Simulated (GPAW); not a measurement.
# Ge: what the settings do to the optical spectrum

Settings are changed, step by step, from a base run on Ge.

Calculated with GPAW 26.7.0; DFT, PBE, plane-wave PAW (GPAW data sets), scalar-relativistic, RPA, optical limit.

Report form: the programs' logs are mostly left out.

## 1. Set-up

The structure is cubic, space group Fd-3m (No. 227). Conventional cell: a = 5.658 Å, b = 5.658 Å, c = 5.658 Å, α = 90.00°, β = 90.00°, γ = 90.00°. Nearest to Ge lie 4 Ge at 2.45 Å.

## 2. Ground state

First the ground state: is it a metal or has it a gap?

This step: DFT, PBE, plane-wave PAW (GPAW data sets), scalar-relativistic, ground state (GPAW 26.7.0).

gs.py reads:

```python
from ase import Atoms
from ase.dft.bandgap import bandgap
from gpaw import GPAW, PW, FermiDirac

atoms = Atoms(['Ge', 'Ge'],
              cell=[[0.000000000000, 2.828910000000, 2.828910000000],
                    [2.828910000000, 0.000000000000, 2.828910000000],
                    [2.828910000000, 2.828910000000, 0.000000000000]],
              scaled_positions=[[0.750000000000, 0.750000000000, 0.750000000000],
                                [0.500000000000, 0.500000000000, 0.500000000000]],
              pbc=[True, True, True])
atoms.calc = GPAW(mode=PW(500), xc='PBE', kpts={'size': (7, 7, 7), 'gamma': True},
                  occupations=FermiDirac(0.05), maxiter=150, txt='gs.txt')
print('energy (eV)', atoms.get_potential_energy())
print('Fermi level (eV)', atoms.calc.get_fermi_level())
print('valence electrons', atoms.calc.get_number_of_electrons())
print('gap (eV)', bandgap(atoms.calc, output=None)[0])
print('direct gap (eV)', bandgap(atoms.calc, direct=True, output=None)[0])
atoms.calc.write('gs.gpw')
```

The run is started by

```console
$ OMP_NUM_THREADS=1 python gs.py
```

Elapsed: 3.9 s, on 1 thread of Arm Neoverse V2, shared host; peak memory 0.13 GiB.

Numbers from this step:

| Property | Result |
| --- | --- |
| energy | -8.983 eV |
| Fermi energy | 6.050 eV |
| electrons | 8 |

The gap, 0.09 eV, is so small that the occupations stay smeared, and the carriers that the smearing makes get a Drude term.

## 3. Bands for the response

The response needs many more empty bands than the density does.

This step: DFT, PBE, plane-wave PAW (GPAW data sets), scalar-relativistic, bands at fixed density (GPAW 26.7.0).

nscf.py reads:

```python
from ase.dft.bandgap import bandgap
from gpaw import GPAW, FermiDirac

calc = GPAW('gs.gpw').fixed_density(kpts={'size': (16, 16, 16), 'gamma': True}, nbands=34, convergence={'bands': 28},
                                    occupations=FermiDirac(0.05), txt='nscf.txt')
print('gap (eV)', bandgap(calc, output=None)[0])
print('direct gap (eV)', bandgap(calc, direct=True, output=None)[0])
print('top band over the Fermi level (eV)', min(calc.get_eigenvalues(kpt=k)[27] for k in range(len(calc.get_ibz_k_points()))) - calc.get_fermi_level())
calc.write('full.gpw', mode='all')
```

The run is started by

```console
$ OMP_NUM_THREADS=1 python nscf.py
```

Elapsed: 87 s, on 1 thread; peak memory 0.25 GiB.

## 4. Dielectric function, RPA

Transitions between filled and empty bands, summed over the zone, give the optical response, so mesh, band count and broadening shape it.

The induced potential is part of this response.

This step: DFT, PBE, plane-wave PAW (GPAW data sets), scalar-relativistic, RPA, optical limit (GPAW 26.7.0).

df.py reads:

```python
from gpaw.response.df import DielectricFunction

df = DielectricFunction('full.gpw', frequencies={'type': 'nonlinear', 'domega0': 0.03, 'omega2': 8},
                        ecut=50,
                        eta=0.1,
                        nbands=28,
                        rate=0.2,
                        txt='df.txt')
for direction in ['x']:
    df.get_dielectric_function(xc='RPA', direction=direction, filename=f'df_{direction}.csv')
```

The run is started by

```console
$ OMP_NUM_THREADS=1 python df.py
```

Run time: 13 s. Hardware: 1 thread; peak memory 0.19 GiB.

Numbers from this step:

```
main peak of the optical conductivity above 1 eV, first axis : 3.788 eV
centre of weight of the strongest loss peak in the window    : 16.48 eV
```

The Im ε, E ∥ x has structure finer than the step of the table below, so its rows give means over 0.5 eV, whole bins alone (the curve runs from 0.619 to 26.4 eV). Peaks (eV: height): 1.59: 22.8, 2.86: 19.4, 3.76: 31.5, 4.24: 23.3.

Table of Im ε, E ∥ x by photon energy; means over each step:

photon energy (eV), Im ε, E ∥ x and a bar:
```
      1.0        4.9 ######
      1.5       15.4 ####################
      2.0       14.2 ##################
      2.5       15.5 ####################
      3.0       16.3 #####################
      3.5       21.0 ###########################
      4.0       23.0 ##############################
      4.5       13.4 #################
      5.0        9.3 ############
      5.5        9.1 ############
      6.0        4.6 ######
      6.5        3.6 #####
      7.0        3.4 ####
      7.5        1.8 ##
      8.0        1.9 ##
      8.5        2.0 ##
      9.0        1.4 ##
      9.5        1.2 ##
     10.0        1.2 #
     10.5        0.9 #
     11.0        0.9 #
     11.5        0.7 #
     12.0        0.6 #
     12.5        0.6 #
     13.0        0.5 #
     13.5        0.4 
     14.0        0.3 
     14.5        0.3 
     15.0        0.3 
     15.5        0.3 
     16.0        0.3 
     16.5        0.3 
     17.0        0.3 
     17.5        0.3 
     18.0        0.2 
     18.5        0.2 
     19.0        0.2 
     19.5        0.1 
     20.0        0.1 
     20.5        0.1 
     21.0        0.1 
     21.5        0.1 
     22.0        0.1 
     22.5        0.1 
     23.0        0.1 
     23.5        0.1 
     24.0        0.1 
     24.5        0.1 
     25.0        0.1 
     25.5        0.1 
     26.0        0.1
```

## 5. ALDA kernel

ALDA on top of RPA lets exchange and correlation respond too.

This step: DFT, PBE, plane-wave PAW (GPAW data sets), scalar-relativistic, linear-response TDDFT with the ALDA kernel, optical limit (GPAW 26.7.0).

Changes to df.py since step 4:

```diff
@@ -9,2 +9,2 @@
 for direction in ['x']:
-    df.get_dielectric_function(xc='RPA', direction=direction, filename=f'df_{direction}.csv')
+    df.get_dielectric_function(xc='ALDA', direction=direction, filename=f'df_{direction}.csv')
```

The run is started by

```console
$ OMP_NUM_THREADS=1 python df.py
```

The job ended after 14 s (1 thread; peak memory 0.39 GiB).

Numbers from this step:

| Quantity | Value |
| --- | --- |
| main peak of the optical conductivity above 1 eV, first axis | 3.762 eV |
| centre of weight of the strongest loss peak in the window | 16.68 eV |

The Im ε has structure finer than the step of the table below, so its rows give means over 1 eV, whole bins alone (the curve runs from 0.619 to 26.4 eV). Peaks (eV: height): base run 1.6: 22.8, 2.9: 19.4, 3.8: 31.5, 4.2: 23.3; ALDA kernel 1.6: 24.7, 2.9: 21.4, 3.8: 34.6.

The runs together. Table of Im ε by photon energy; means over each step:

```csv
photon energy (eV),base run,ALDA kernel
2,15.8,17.5
3,16.7,18.9
4,21.7,22.6
5,9.57,9.38
6,5.31,4.92
7,3.10,2.91
8,1.88,1.83
9,1.45,1.38
10,1.11,1.07
11,0.844,0.798
12,0.605,0.580
13,0.482,0.462
14,0.353,0.346
15,0.320,0.323
16,0.306,0.300
17,0.256,0.240
18,0.225,0.197
19,0.159,0.136
20,0.133,0.122
21,0.119,0.107
22,0.114,0.106
23,0.110,0.0987
24,0.102,0.0911
25,0.0976,0.0805
```

The conductivity's main peak above 1 eV goes from 3.79 to 3.76 eV and the centre of weight of the strongest loss peak goes from 16.5 to 16.7 eV, at about the same cost with the bands' step included (this step alone took 14 s, against 13 s).

## 6. Broadening, 0.3 eV

Only the lines' width or shape changes, not the transitions.

This step: DFT, PBE, plane-wave PAW (GPAW data sets), scalar-relativistic, RPA, optical limit (GPAW 26.7.0).

df.py reads:

```python
from gpaw.response.df import DielectricFunction

df = DielectricFunction('full.gpw', frequencies={'type': 'nonlinear', 'domega0': 0.03, 'omega2': 8},
                        ecut=50,
                        eta=0.3,
                        nbands=28,
                        rate=0.2,
                        txt='df.txt')
for direction in ['x']:
    df.get_dielectric_function(xc='RPA', direction=direction, filename=f'df_{direction}.csv')
```

The run is started by

```console
$ OMP_NUM_THREADS=1 python df.py
```

It took 13 s on 1 thread; peak memory 0.19 GiB.

Numbers from this step:

```
main peak of the optical conductivity above 1 eV, first axis : 3.820 eV
centre of weight of the strongest loss peak in the window    : 16.48 eV
```

The Im ε has structure finer than the step of the table below, so its rows give means over 1 eV, whole bins alone (the curve runs from 0.619 to 26.4 eV). Peaks (eV: height): base run 1.6: 22.8, 2.9: 19.4, 3.8: 31.5, 4.2: 23.3; broadening, 0.3 eV 3.8: 20.9.

The runs together. Table of Im ε by photon energy; means over each step:

```csv
photon energy (eV),base run,"broadening, 0.3 eV"
2,15.8,13.9
3,16.7,16.0
4,21.7,18.4
5,9.57,9.97
6,5.31,5.65
7,3.10,3.27
8,1.88,2.09
9,1.45,1.59
10,1.11,1.19
11,0.844,0.900
12,0.605,0.665
13,0.482,0.524
14,0.353,0.399
15,0.320,0.349
16,0.306,0.322
17,0.256,0.277
18,0.225,0.237
19,0.159,0.176
20,0.133,0.147
21,0.119,0.132
22,0.114,0.123
23,0.110,0.117
24,0.102,0.109
25,0.0976,0.101
```

The conductivity's main peak above 1 eV goes from 3.79 to 3.82 eV and the centre of weight of the strongest loss peak stays at 16.5 eV, at about the same cost with the bands' step included (this step alone took 13 s, against 13 s).

## 7. Another setting tried

In this try the input is made faulty on purpose, to show what that does.

Changes to df.py since step 6:

```diff
@@ -4,4 +4,4 @@
                         ecut=50,
-                        eta=0.3,
-                        nbands=28,
+                        eta=0.1,
+                        nbands=88,
                         rate=0.2,
```

The run is started by

```console
$ OMP_NUM_THREADS=1 python df.py
```

Elapsed: 1 s, on 1 thread; peak memory 0.13 GiB.

The run ended with an error.

The fault put into the input: more bands than the ground-state file holds.

The base run's input doesn't have this fault.

## 8. Tetrahedron sum

Another way to do the sum over the zone.

Changes to df.py since step 7:

```diff
@@ -5,3 +5,4 @@
                         eta=0.1,
-                        nbands=88,
+                        nbands=28,
+                        integrationmode='tetrahedron integration',
                         rate=0.2,
```

The run is started by

```console
$ OMP_NUM_THREADS=1 python df.py
```

Wall time 19 s (1 thread); peak memory 0.2 GiB.

This step gave:

| Property | Result |
| --- | --- |
| main peak of the optical conductivity above 1 eV, first axis | 3.908 eV |
| centre of weight of the strongest loss peak in the window | 17.66 eV |

The tetrahedron sum gives smoother curves; where it departs from the point sum, at least one of the two isn't converged on this mesh.

The Im ε has structure finer than the step of the table below, so its rows give means over 0.5 eV, whole bins alone (the curve runs from 0.619 to 26.4 eV). Peaks (eV: height): base run 1.59: 22.8, 2.86: 19.4, 3.76: 31.5, 4.24: 23.3; tetrahedron sum 0.91: 38.8, 1.95: 28.5, 3.89: 27.0.

The runs together. The Im ε by photon energy; means over each step:

```csv
photon energy (eV),base run,tetrahedron sum
1.0,4.91,36.0
1.5,15.4,24.5
2.0,14.2,27.3
2.5,15.5,20.3
3.0,16.3,18.2
3.5,21.0,20.6
4.0,23.0,24.0
4.5,13.4,13.8
5.0,9.33,10.8
5.5,9.09,8.23
6.0,4.61,5.56
6.5,3.55,4.06
7.0,3.40,3.01
7.5,1.81,2.27
8.0,1.91,1.92
8.5,1.96,1.82
9.0,1.38,1.53
9.5,1.25,1.31
10.0,1.16,1.12
10.5,0.908,0.974
11.0,0.877,0.898
11.5,0.680,0.697
12.0,0.596,0.611
12.5,0.554,0.556
13.0,0.482,0.506
13.5,0.412,0.420
14.0,0.345,0.357
14.5,0.328,0.334
15.0,0.326,0.317
15.5,0.296,0.309
16.0,0.314,0.328
16.5,0.284,0.278
17.0,0.256,0.265
17.5,0.251,0.249
18.0,0.229,0.229
18.5,0.191,0.196
19.0,0.160,0.157
19.5,0.123,0.135
20.0,0.135,0.129
20.5,0.134,0.133
21.0,0.118,0.123
21.5,0.112,0.115
22.0,0.111,0.114
22.5,0.117,0.116
23.0,0.109,0.111
23.5,0.106,0.107
24.0,0.0998,0.105
24.5,0.104,0.106
25.0,0.0973,0.0988
25.5,0.0866,0.0882
26.0,0.0782,0.0774
```

The conductivity's main peak above 1 eV goes from 3.79 to 3.91 eV and the centre of weight of the strongest loss peak goes from 16.5 to 17.7 eV, at about the same cost with the bands' step included (this step alone took 19 s, against 13 s).

## 9. The ladder

Missteps, static runs and runs along another axis are left out of this table.

Times include the step that made the bands; memory is that of the last step alone.

Times are for 1 thread of Arm Neoverse V2, shared host. Results by setting:

```csv
no.,run,centre of weight of the strongest loss peak in the window (eV),"main peak of the optical conductivity above 1 eV, first axis (eV)",time,memory (GiB)
1,"dielectric function, RPA",16.48,3.788,100 s,0.19
2,ALDA kernel,16.68,3.762,1.7 min,0.39
3,"broadening, 0.3 eV",16.48,3.820,100 s,0.19
4,tetrahedron sum,17.66,3.908,1.8 min,0.2
```

## 10. Summary of results

* main peak of the optical conductivity above 1 eV, first axis: 3.79 eV
* centre of weight of the strongest loss peak in the window, first axis: 16.5 eV

What this shows: The centre of weight of the loss peak, missteps apart, moves most in “tetrahedron sum” (+7 %) and “ALDA kernel” (+1 %). It changes by under 1 % in “broadening, 0.3 eV”. The carriers' damping of 0.2 eV is typed, not computed; it shapes the response at the lowest energies. The sum runs over mesh points, so small or evenly spaced maxima can still be ripples of the mesh. The curves end at 26 eV, about where the summed bands run out. The gap is so small that the smearing puts carriers across it; at a true gap they would be absent, and excitons are missing too. GPAW's carrier term has the form −ωp²/(ω + i·rate)², which damps like twice the rate and fails at low energy, so the curves leave the lowest energies out.

[Machine, clock and banner lines and Python warnings are left out of the logs.]

[Logs are printed without paths, hosts, clocks, repeated set-up lines and the standing remarks that a program may print on its own settings, such as how far it seeks lower states.]

[Hosts, paths, dates, database ids (printed as entryN), source tags and the programs' standing remarks are cut or masked in the printed files.]
